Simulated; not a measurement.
# Optical response of a layer of CdCl2 (model structure)

Aim: how much light one layer of CdCl2 (model structure) absorbs, and at which energies. The structure is a model built here, which may or may not match a known phase.

Calculated with an electronic-structure code; DFT, PBE, plane-wave PAW, default files, scalar-relativistic, independent-particle optical response without local fields.

**1. The structure**

The cell holds 3 atoms: 1 Cd and 2 Cl. Cell: a = 3.617 Å, b = 3.617 Å, c = 29.498 Å, α = 90.0°, β = 90.0°, γ = 60.0°. All Br replaced by Cl in a single layer of CdBr2. Vacuum lies along c. The height across the vacuum is the one that the program set for its solve, not the one typed.

**2. Relaxation**

The structure was built or cut out here, so it is relaxed before any spectrum is computed.

This step: DFT, PBE, plane-wave PAW, default files, scalar-relativistic, relaxation.

input.yaml

```yaml
crystal:
  lattice:
    - [3.61671875, 0.0, 0.0]
    - [1.80835938, 3.13217031, 0.0]
    - [0.0, 0.0, 19.11166667]
  atoms:
    - { symbol: Cd, position: [0.66666667, 0.66666667, 0.5] }
    - { symbol: Cl, position: [0.0, 0.0, 0.57453876] }
    - { symbol: Cl, position: [0.33333333, 0.33333333, 0.42546124] }
  periodic: [true, true, false]
kpoints:
  mp_grid: { grid: [9, 9, 1] }
scf:
  occupations: { method: fermi_dirac, width: 0.05 }
hamiltonian:
  xc: pbe
  pseudopotentials: { kind: paw }
output:
  forces: true
  stress: true
relax:
  f_tol: 0.02
  max_steps: 50
  cell: {}
```

Launch:

```console
$ dft run input.yaml --threads 4 --pin off --max-ram 8192MiB --backend cpu --events-out ev --progress --plain --runs-dir out
```

Numbers of over 12 decimals in the logs are rounded to 6 here.

What it wrote:

```text
Warning: crystal.periodic: the lattice vector that does not repeat stood 0.000° off the slab's normal, 19.112 Å along it as the deck builds it. The run solves the slab on a vector along the normal, 29.498 Å long, with every atom where it was (on the deck's vector they left 16.26 Å outside them, and the widest stretch free of ions among them is 1.42 Å). A fractional position that the run reports is one of the run's ce [...]
crystal.periodic: the lattice vector that does not repeat stood 0.000° off the slab's normal, 19.112 Å along it as the deck builds it. The run solves the slab on a vector along the normal, 29.498 Å long, with every atom where it was (on the deck's vector they left 16.26 Å outside them, and the widest stretch free of ions among them is 1.42 Å). A fractional position that the run reports is one of the run's cell, which [...]
Engine: dft, x86_64-unknown-linux-gnu
Pseudopotentials: kind: paw
Pseudopotential: Cd, paw, valence charge 20, recommended cutoff 420 eV (normal), Cd.paw
Pseudopotential: Cl, paw, valence charge 7, recommended cutoff 420 eV (normal), Cl.paw
Functional definition: PBE
  parameter kappa = 0.804
  parameter beta = 0.066725
  exchange = pbe_x(kappa = kappa, mu = beta*pi^2/3)
  correlation = pbe_c(beta = beta)
Crystal: 3 atoms, lattice volume = 334.161 Å³
Basis set: ecut = 420 eV, 6423 PW (Γ), exchange–correlation on 50×50×400 points (8 copies of the dense FFT grid, shifted against one another)
Bands: 21, of which v1, the nominal top of the filled ones, is band 17 counted from 1 (16 counted from 0)
Symmetry: 12 space group operations
Space group: P-3m1 (ITA 164), of the structure as read, at distance tolerance 6.9e-5 Å
k-points: 12 of 81
Non-local potential: Cd, projectors of the file, l = 0: 3, l = 1: 2, l = 2: 2, l = 3: 1
Non-local potential: Cl, projectors of the file, l = 0: 2, l = 1: 2, l = 2: 2
PAW form: soft (Blöchl's): semilocal exchange-correlation on the pseudo side does not see the compensation charge
PAW one-centre angular grid: Cd, 590 points (default); XC on 64 Gauss nodes
PAW one-centre angular grid: Cl, 110 points (default); XC on 64 Gauss nodes
Initial density: superposition of atomic densities (neutral atoms: chi_scale 0, normalization atom), corrected by the library's trained network
Initial wavefunctions: pseudopotential atomic-orbital guess
Functional: x = pbe(κ = 0.804, μ = 0.219515), c = pbe(β = 0.066725)
SCF iter   1: F=—  HF=-10416.375947 eV  |F-HF|=—  |Δ(HF+E_count)|=         —  Δρ=4.52e-4  dr2=8.14e-4  ethr=1.77e-3  ⟨swp⟩=16.8  Hψ=2232  notcnv=0
preconditioner: auto → none  [insulator: Δε(μ)=4.490 eV  Ē_g=13.002 eV  σ=0.050 eV  W_gap=1.00  n_scr=16 (ndim 8)  ℏωp=10.4 eV  f_vac=0.786  D(μ)=0.00/eV (n_scr^D=0)  ε∞_Penn≈1.6]
SCF iter   2: F=—  HF=-10416.377041 eV  |F-HF|=—  |Δ(HF+E_count)|=   1.09e-3  Δρ=2.50e-4  dr2=2.39e-4  ethr=2.39e-6  ⟨swp⟩=4.2  Hψ=891  notcnv=0
SCF iter   3: F=—  HF=-10416.377182 eV  |F-HF|=—  |Δ(HF+E_count)|=   1.41e-4  Δρ=1.06e-4  dr2=6.02e-5  ethr=7.02e-7  ⟨swp⟩=3.2  Hψ=527  notcnv=0
SCF iter   4: F=—  HF=-10416.377222 eV  |F-HF|=—  |Δ(HF+E_count)|=   4.02e-5  Δρ=3.91e-5  dr2=3.53e-6  ethr=1.77e-7  ⟨swp⟩=2.9  Hψ=497  notcnv=0
SCF iter   5: F=—  HF=-10416.377235 eV  |F-HF|=—  |Δ(HF+E_count)|=   1.30e-5  Δρ=1.11e-5  dr2=5.07e-7  ethr=1.04e-8  ⟨swp⟩=3.2  Hψ=613  notcnv=0
SCF iter   6: F=-10416.377239 eV  HF=-10416.377239 eV  |F-HF|=4.23e-8  |Δ(HF+E_count)|=   3.50e-6  Δρ=2.74e-6  dr2=2.36e-8  ethr=2.94e-10  ⟨swp⟩=7.6  Hψ=1257  notcnv=0
SCF 1 converged in 6 iterations: F = -10416.377239 eV  dr2 = 2.36e-8
  greatest PAW one-centre occupation: 1.000 electrons in one spin orbital (limit 2), on the Cd atom at site 0 (counted from 0), in its partial waves of l = 0
relax step   1: F+E_penalty+E_count = -10416.37723883 eV  Δ(F+E_penalty+E_count) = +0.000e0 eV  max|allowed force component| = 1.236e0 eV/Å  Δτ_max = 0.0000 Å  P = +7.353 N/m  Ω = 334.161 Å³  fix = [c, alpha, beta]  reactions: c +0.000 N/m  (6 SCF iters, dr2 threshold 1.00e-7 eV, accepted)
Crystal: 3 atoms, lattice volume = 359.155 Å³
Basis set: ecut = 420 eV, 7059 PW (Γ), exchange–correlation on 50×50×400 points (8 copies of the dense FFT grid, shifted against one another)
Initial density: handed on by an earlier stage of this run
Initial wavefunctions: those handed on with the density
iter 1 solved again at ethr=1.13e-4 eV; its pass at ethr=3.10e-3 eV (dr2=3.83e-2 eV) is discarded
SCF iter   1: F=—  HF=-10416.713044 eV  |F-HF|=—  |Δ(HF+E_count)|=         —  Δρ=2.19e-3  dr2=3.84e-2  ethr=1.13e-4  ⟨swp⟩=2.3  Hψ=2039  notcnv=0
preconditioner: auto → none  [insulator: Δε(μ)=3.921 eV  Ē_g=12.354 eV  σ=0.050 eV  W_gap=1.00  n_scr=16 (ndim 8)  ℏωp=10.0 eV  f_vac=0.781  D(μ)=0.00/eV (n_scr^D=0)  ε∞_Penn≈1.7]
SCF iter   2: F=—  HF=-10416.705584 eV  |F-HF|=—  |Δ(HF+E_count)|=   7.46e-3  Δρ=1.20e-3  dr2=8.99e-3  ethr=1.13e-4  ⟨swp⟩=3.3  Hψ=434  notcnv=0
SCF iter   3: F=—  HF=-10416.703664 eV  |F-HF|=—  |Δ(HF+E_count)|=   1.92e-3  Δρ=5.82e-4  dr2=6.07e-4  ethr=2.64e-5  ⟨swp⟩=2.2  Hψ=434  notcnv=0
SCF iter   4: F=—  HF=-10416.704003 eV  |F-HF|=—  |Δ(HF+E_count)|=   3.38e-4  Δρ=1.46e-4  dr2=4.75e-5  ethr=1.79e-6  ⟨swp⟩=2.2  Hψ=431  notcnv=0
SCF iter   5: F=—  HF=-10416.704008 eV  |F-HF|=—  |Δ(HF+E_count)|=   5.52e-6  Δρ=3.02e-5  dr2=2.10e-6  ethr=1.40e-7  ⟨swp⟩=3.0  Hψ=419  notcnv=0
SCF iter   6: F=-10416.704011 eV  HF=-10416.704011 eV  |F-HF|=8.56e-8  |Δ(HF+E_count)|=   2.73e-6  Δρ=7.73e-6  dr2=1.56e-7  ethr=8.82e-10  ⟨swp⟩=7.0  Hψ=1238  notcnv=0
SCF 2 converged in 6 iterations: F = -10416.704011 eV  dr2 = 1.56e-7
relax step   2: F+E_penalty+E_count = -10416.70401080 eV  Δ(F+E_penalty+E_count) = -3.268e-1 eV  max|allowed force component| = 1.725e-1 eV/Å  Δτ_max = 0.1210 Å  P = +1.317 N/m  Ω = 359.155 Å³  energy of the carried Pulay correction = -9.701e-4 eV  fix = [c, alpha, beta]  reactions: c +0.000 N/m  (6 SCF iters, dr2 threshold 3.00e-7 eV, accepted)
Crystal: 3 atoms, lattice volume = 377.886 Å³
Basis set: ecut = 420 eV, 7347 PW (Γ), exchange–correlation on 50×50×400 points (8 copies of the dense FFT grid, shifted against one another)
iter 1 solved again at ethr=3.36e-5 eV; its pass at ethr=3.10e-3 eV (dr2=1.14e-2 eV) is discarded
SCF iter   1: F=—  HF=-10416.757248 eV  |F-HF|=—  |Δ(HF+E_count)|=         —  Δρ=1.44e-3  dr2=1.20e-2  ethr=3.36e-5  ⟨swp⟩=3.7  Hψ=1956  notcnv=0
preconditioner: auto → none  [insulator: Δε(μ)=3.876 eV  Ē_g=12.402 eV  σ=0.050 eV  W_gap=1.00  n_scr=16 (ndim 8)  ℏωp=9.7 eV  f_vac=0.787  D(μ)=0.00/eV (n_scr^D=0)  ε∞_Penn≈1.6]
SCF iter   2: F=—  HF=-10416.754443 eV  |F-HF|=—  |Δ(HF+E_count)|=   2.80e-3  Δρ=7.21e-4  dr2=2.21e-3  ethr=3.36e-5  ⟨swp⟩=2.0  Hψ=363  notcnv=0
SCF iter   3: F=—  HF=-10416.754042 eV  |F-HF|=—  |Δ(HF+E_count)|=   4.01e-4  Δρ=3.32e-4  dr2=3.78e-4  ethr=6.50e-6  ⟨swp⟩=2.6  Hψ=423  notcnv=0
SCF iter   4: F=—  HF=-10416.754006 eV  |F-HF|=—  |Δ(HF+E_count)|=   3.66e-5  Δρ=1.36e-4  dr2=5.97e-5  ethr=1.11e-6  ⟨swp⟩=2.9  Hψ=492  notcnv=0
SCF iter   5: F=—  HF=-10416.753963 eV  |F-HF|=—  |Δ(HF+E_count)|=   4.23e-5  Δρ=4.07e-5  dr2=3.96e-6  ethr=1.75e-7  ⟨swp⟩=2.6  Hψ=429  notcnv=0
SCF iter   6: F=-10416.753965 eV  HF=-10416.753965 eV  |F-HF|=2.56e-8  |Δ(HF+E_count)|=   1.05e-6  Δρ=5.78e-6  dr2=1.07e-7  ethr=8.82e-10  ⟨swp⟩=5.0  Hψ=1401  notcnv=0
SCF 3 converged in 6 iterations: F = -10416.753965 eV  dr2 = 1.07e-7
relax step   3: F+E_penalty+E_count = -10416.75396450 eV  Δ(F+E_penalty+E_count) = -4.995e-2 eV  max|allowed force component| = 5.149e-2 eV/Å  Δτ_max = 0.0699 Å  P = +0.482 N/m  Ω = 377.886 Å³  energy of the carried Pulay correction = -1.653e-3 eV  fix = [c, alpha, beta]  reactions: c +0.000 N/m  (6 SCF iters, dr2 threshold 3.00e-7 eV, accepted)
[...]
relax step   4: F+E_penalty+E_count = -10416.76128128 eV  Δ(F+E_penalty+E_count) = -7.317e-3 eV  max|allowed force component| = 1.052e-4 eV/Å  Δτ_max = 0.0364 Å  P = +0.048 N/m  Ω = 388.397 Å³  energy of the carried Pulay correction = -2.020e-3 eV  fix = [c, alpha, beta]  reactions: c +0.000 N/m  (6 SCF iters, dr2 threshold 3.00e-7 eV, accepted)
[...]
relax step   5: F+E_penalty+E_count = -10416.76310053 eV  Δ(F+E_penalty+E_count) = -1.819e-3 eV  max|allowed force component| = 2.966e-4 eV/Å  Δτ_max = 0.0000 Å  P = +0.058 N/m  Ω = 388.397 Å³  fix = [c, alpha, beta]  reactions: c +0.000 N/m  stress off target by 5.85e-2 N/m on what of the cell is left free  SCF on the basis re-selected at this cell (its energy is not comparable with the rows above)  (7 SCF iters)
[...]
relax step   6: F+E_penalty+E_count = -10416.76314173 eV  Δ(F+E_penalty+E_count) = -4.120e-5 eV  max|allowed force component| = 6.699e-4 eV/Å  Δτ_max = 0.0025 Å  P = +0.008 N/m  Ω = 389.406 Å³  energy of the carried Pulay correction = -3.208e-5 eV  fix = [c, alpha, beta]  reactions: c +0.000 N/m  (5 SCF iters, dr2 threshold 5.18e-9 eV, accepted)
iter 1 solved again at ethr=4.04e-6 eV; its pass at ethr=3.10e-3 eV (dr2=1.38e-3 eV) is discarded
SCF iter   1: F=—  HF=-10416.763174 eV  |F-HF|=—  |Δ(HF+E_count)|=         —  Δρ=3.03e-6  dr2=8.98e-9  ethr=4.04e-6  ⟨swp⟩=3.8  Hψ=2816  notcnv=0
eigensolver tolerance schedule: the retry pair's looser diagonalisation over-reported the residual by 153093.21 of it (diagonalisation noise at an unbounded share of the residual, at the tolerance the schedule requests for it); recorded, not acted on — ethr = c·dr2/N_el stays at c = 1.0e-1
preconditioner: auto → none  [insulator: Δε(μ)=3.902 eV  Ē_g=12.363 eV  σ=0.050 eV  W_gap=1.00  n_scr=16 (ndim 8)  ℏωp=9.6 eV  f_vac=0.789  D(μ)=0.00/eV (n_scr^D=0)  ε∞_Penn≈1.6]
SCF iter   2: F=—  HF=-10416.763167 eV  |F-HF|=—  |Δ(HF+E_count)|=   6.90e-6  Δρ=1.65e-6  dr2=5.70e-9  ethr=2.64e-11  ⟨swp⟩=6.7  Hψ=1166  notcnv=0
SCF iter   3: F=—  HF=-10416.763169 eV  |F-HF|=—  |Δ(HF+E_count)|=   1.34e-6  Δρ=9.74e-7  dr2=8.17e-10  ethr=1.68e-11  ⟨swp⟩=2.0  Hψ=323  notcnv=0
SCF iter   4: F=—  HF=-10416.763170 eV  |F-HF|=—  |Δ(HF+E_count)|=   1.44e-6  Δρ=3.45e-7  dr2=1.35e-10  ethr=2.40e-12  ⟨swp⟩=2.9  Hψ=474  notcnv=0
SCF iter   5: F=—  HF=-10416.763170 eV  |F-HF|=—  |Δ(HF+E_count)|=   3.66e-7  Δρ=7.89e-8  dr2=2.21e-11  ethr=1.00e-12  ⟨swp⟩=2.8  Hψ=462  notcnv=0
SCF iter   6: F=-10416.763170 eV  HF=-10416.763170 eV  |F-HF|=8.80e-10  |Δ(HF+E_count)|=   1.18e-8  Δρ=1.43e-8  dr2=4.16e-13  ethr=1.00e-12  ⟨swp⟩=8.2  Hψ=1407  notcnv=0
SCF 7 converged in 6 iterations: F = -10416.763170 eV  dr2 = 4.16e-13
relax step   7: F+E_penalty+E_count = -10416.76317032 eV  Δ(F+E_penalty+E_count) = -2.859e-5 eV  max|allowed force component| = 6.813e-4 eV/Å  Δτ_max = 0.0000 Å  P = +0.008 N/m  Ω = 389.406 Å³  fix = [c, alpha, beta]  reactions: c +0.000 N/m  stress off target by 7.81e-3 N/m on what of the cell is left free  SCF on the basis re-selected at this cell (its energy is not comparable with the rows above)  (6 SCF iters)
basis re-selected at this cell: Δ(F+E_penalty+E_count) = -2.859e-5 eV, ΔP = -0.000 N/m vs the last step (what re-selecting the basis moved, of the pressure what is left beyond the Pulay correction that the steps carried, after the strain that the cell walked since its last selection, with what the two solves' SCF thresholds leave and, on support functions, any second-order correction that the steps lacked; it is no m [...]
SCF converged after 6 iterations
Free energy (F): -10416.763170 eV
Harris-Foulkes:  -10416.763170 eV  (|F-HF|=8.80e-10)
Internal energy: -10416.763170 eV  (E = F + TS)
E sigma→0 (E₀):  -10416.763170 eV
Fermi energy:    -6.016104 eV
--- Per-component energies (eV) ---
  E_band       = -966.635195
  E_kinetic    = 825.490052
  E_local      = -53061.784238  (includes V_loc(G=0)·N_el)
  E_nonlocal   = 92.460209
  E_hartree    = 26088.859752
  E_xc         = -389.514038
  E_vxc        = -463.676859  (∫ρ·V_xc dr)
  E_paw        = -5403.686079  (= ΣΔE_a)
  E_vpaw       = -536.844031  (= ΣTr[D̂ρ^β])
  E_aug_tail   = 0.000192  (compensation charges beyond the density's cutoff)
  E_ewald      = 21431.410980
  E_smearing   = -0.000000  (= −TS)
  E_closure    = -0.000000  (closes the sum)
  Σ components = -10416.763170   (vs F -10416.763170, Δ=0.00e0)
--- Forces (eV/Å), atoms counted from 1 ---
  atom   1  Cd     0.00000000     0.00000000     0.00000000
  atom   2  Cl     0.00000000    -0.00000000    -0.00068135
  atom   3  Cl    -0.00000000     0.00000000     0.00068135
  max |Σ_I F_I| component: 9.25e-18 eV/Å
--- 2D stress c σ (N/m, compression-positive) ---
        0.007807      -0.000000       0.000000
       -0.000000       0.007807      -0.000000
        0.000000      -0.000000       0.000000
  P = ½ c Tr σ = 0.0078 N/m
--- Relaxed structure (5 steps of the walk, 5 accepted, 2 SCFs on fresh bases) ---
  F+E_penalty+E_count = -10416.76317032 eV   max|allowed force component| = 6.813e-4 eV/Å   (the final SCF, on the basis selected at the relaxed cell)
  cell:  # Å, volume = 389.4064 Å³
    - [3.904255, -3.116253920069198e-9, 0]
    - [1.952128, 3.381184, 0]
    - [0, 0, 29.498240]
  atoms:
    - { symbol: Cd, position: [0.666667, 0.666667, 0.323946] }
    - { symbol: Cl, position: [0, 1.9723226791702736e-19, 0.372653] }
    - { symbol: Cl, position: [0.333333, 0.333333, 0.275239] }
```

Elapsed: 8.3 s, on 4 threads of Intel Xeon Platinum 8375C at 2.90GHz (Ice Lake), shared host; peak memory 0.72 GiB; 29 s of CPU time.

With the open boundary the program solves in a cell lengthened to 29.5 Å along the normal; volumes below are of that cell.

The steps of the relaxation:

| step | energy less that of the first step (eV) | largest force component (eV/Å) | volume (Å³) |
| --- | --- | --- | --- |
| 1 | 0.0000 | 1.2363 | 334.16 |
| 2 | -0.3268 | 0.1725 | 359.16 |
| 3 | -0.3767 | 0.0515 | 377.89 |
| 4 | -0.3840 | 0.0001 | 388.40 |
| 5* | -0.3859 | 0.0003 | 388.40 |
| 6 | -0.3859 | 0.0007 | 389.41 |
| 7* | -0.3859 | 0.0007 | 389.41 |

Relaxation steps marked * repeat the geometry before them on a plane-wave basis chosen anew for their cell, so energy and pressure can jump there.

Forces are held to the 12 operations that the run works with; a distortion that breaks them can't arise in this run.

| cell as run | before | after | change |
| --- | --- | --- | --- |
| a (Å) | 3.617 | 3.904 | +8.0 % |
| b (Å) | 3.617 | 3.904 | +8.0 % |

The atoms that moved most (Å, along periodic axes as changes of fractional coordinates times the final cell, across vacuum about the mean position):

| atom | dx | dy | dz | length |
| --- | --- | --- | --- | --- |
| Cl2 | 0.000 | 0.000 | 0.012 | 0.012 |
| Cl3 | 0.000 | 0.000 | -0.012 | 0.012 |

Final coordinates:

```xyz
3
Lattice="3.9043 0.0000 0.0000 1.9521 3.3812 0.0000 0.0000 0.0000 29.4982" Properties=species:S:1:pos:R:3
Cd    3.9043    2.2541    9.5558
Cl    0.0000    0.0000   10.9926
Cl    1.9521    1.1271    8.1191
```

The relaxation ends with a largest force component of 6.8e-4 eV/Å.

**3. Ground state and bands**

First the ground state: is it a metal or has it a gap?

This step: DFT, PBE, plane-wave PAW, default files, scalar-relativistic, ground state.

The cell differs from the one that the last finished run ended in (c 29.498 → 17.870 Å).

input.yaml

```yaml
crystal:
  lattice:
    - [3.9042552544, -3.1e-09, 0.0]
    - [1.9521276299, 3.3811842316, 0.0]
    - [0.0, 0.0, 17.87]
  atoms:
    - { symbol: Cd, position: [0.6666666667, 0.6666666667, 0.5] }
    - { symbol: Cl, position: [0.0, 0.0, 0.580401794] }
    - { symbol: Cl, position: [0.3333333333, 0.3333333333, 0.419598206] }
kpoints:
  mp_grid: { grid: [8, 8, 1] }
  band_path:
    path:
      - [0.0, 0.0, 0.0]
      - [0.0, -0.5, 0.0]
      - [0.33333333, -0.33333333, 0.0]
      - [0.0, 0.0, 0.0]
    npoints: 20
scf:
  occupations: { method: fermi_dirac, width: 0.05 }
  n_extra_bands: 7
hamiltonian:
  xc: pbe
  pseudopotentials: { kind: paw }
output:
  forces: true
  stress: true
  populations: true
  write_bands: true
```

What it wrote:

```text
[...]
Crystal: 3 atoms, lattice volume = 235.902 Å³
Basis set: ecut = 420 eV, 4655 PW (Γ), exchange–correlation on 54×54×240 points (8 copies of the dense FFT grid, shifted against one another)
Bands: 24, of which v1, the nominal top of the filled ones, is band 17 counted from 1 (16 counted from 0)
Symmetry: 12 space group operations
[...]
k-points: 10 of 64
[...]
SCF iter   1: F=—  HF=-10416.762519 eV  |F-HF|=—  |Δ(HF+E_count)|=         —  Δρ=3.03e-4  dr2=1.13e-4  ethr=1.77e-3  ⟨swp⟩=8.4  Hψ=1320  notcnv=0  defer=5
[...]
SCF iter   8: F=-10416.763171 eV  HF=-10416.763171 eV  |F-HF|=2.64e-8  |Δ(HF+E_count)|=   3.62e-8  Δρ=2.52e-6  dr2=3.60e-8  ethr=2.94e-10  ⟨swp⟩=11.0  Hψ=1043  notcnv=0
SCF 1 converged in 8 iterations: F = -10416.763171 eV  dr2 = 3.60e-8
[...]
NSCF: frozen V_eff on 61 k-points
SCF converged after 8 iterations
Free energy (F): -10416.763171 eV
[...]
Internal energy: -10416.763171 eV  (E = F + TS)
E sigma→0 (E₀):  -10416.763171 eV
Fermi energy:    -2.293007 eV
[...]
--- Forces (eV/Å), atoms counted from 1 ---
  atom   1  Cd     0.00000000     0.00000000     0.00000000
  atom   2  Cl    -0.00000000    -0.00000000    -0.00063232
  atom   3  Cl     0.00000000     0.00000000     0.00063232
  max |Σ_I F_I| component: 1.85e-17 eV/Å
--- Stress (GPa, compression-positive) ---
        0.004472       0.000000      -0.000000
        0.000000       0.004472      -0.000000
       -0.000000      -0.000000      -0.001313
  P = ⅓ Tr σ = 0.0025 GPa (0.025 kbar)
--- Band table (eV; the first three rows and the last of 10) ---
  k-point 0: bands = [... 13 lower, -4.8279, -4.8279, -4.3191, -4.3191, -0.4167, 1.9270, 3.4350, 3.5259, ... 3 higher]
  k-point 1: bands = [... 13 lower, -4.9465, -4.7861, -4.5999, -4.3285, -0.0447, 2.3905, 3.4981, 3.7063, ... 3 higher]
  k-point 2: bands = [... 13 lower, -5.2322, -5.1134, -4.6283, -4.3428, 0.5164, 2.8375, 3.8698, 4.2334, ... 3 higher]
  k-point 9: bands = [... 13 lower, -6.1041, -5.7057, -4.5881, -4.4716, 0.9303, 3.9673, 4.5029, 5.3431, ... 3 higher]
--- Löwdin populations: 3 sites ---
  site symbol       q [e]
     0     Cd     18.6549
     1     Cl      7.5829
     2     Cl      7.5829
  spilling = 0.005274 (of n_electrons = 34.000000)
```

Wall time 2.1 s (4 threads); peak memory 0.59 GiB; 7.5 s of CPU time.

Reading the cycles: dr2 is the Hartree energy of the density residual (eV), the measure of convergence; HF is the Harris–Foulkes estimate of the energy, which meets the free energy F at convergence.

This step gave:

- free energy: -10416.7632 eV
- Fermi energy: -2.293 eV
- gap by band count: 3.902 eV
- electrons: 34
- symmetry operations: 12
- gap on the k-mesh: 3.902 eV
- gap on the path: 3.902 eV
- least direct gap on the path: 3.902 eV

There is a gap, 3.90 eV on the path, so no carriers' term is needed.

Electronic bands along the path, in eV, zero at the Fermi level; v1 is the highest filled band, c1 the lowest empty one:

| point | v4 | v3 | v2 | v1 | c1 | c2 | c3 | c4 |
| --- | --- | --- | --- | --- | --- | --- | --- | --- |
| Γ | -2.54 | -2.54 | -2.03 | -2.03 | 1.88 | 4.22 | 5.73 | 5.82 |
| halfway | -2.94 | -2.82 | -2.33 | -2.05 | 2.81 | 5.13 | 6.16 | 6.53 |
| M | -3.34 | -3.12 | -2.15 | -2.06 | 2.76 | 5.10 | 7.37 | 7.52 |
| halfway | -3.62 | -3.22 | -2.25 | -2.14 | 3.05 | 5.73 | 7.09 | 7.65 |
| K | -3.90 | -3.56 | -2.24 | -2.24 | 3.28 | 6.60 | 6.60 | 7.59 |
| halfway | -3.38 | -2.71 | -2.29 | -2.20 | 2.98 | 5.76 | 5.85 | 6.77 |
| Γ | -2.54 | -2.54 | -2.03 | -2.03 | 1.88 | 4.22 | 5.73 | 5.82 |

(Continued in part 2 of 2.)

[Logs are printed without paths, hosts, clocks, repeated set-up lines and the standing remarks that a program may print on its own settings, such as how far it seeks lower states.]

[Hosts, paths, dates, database ids (printed as entryN), source tags and the programs' standing remarks are cut or masked in the printed files.]
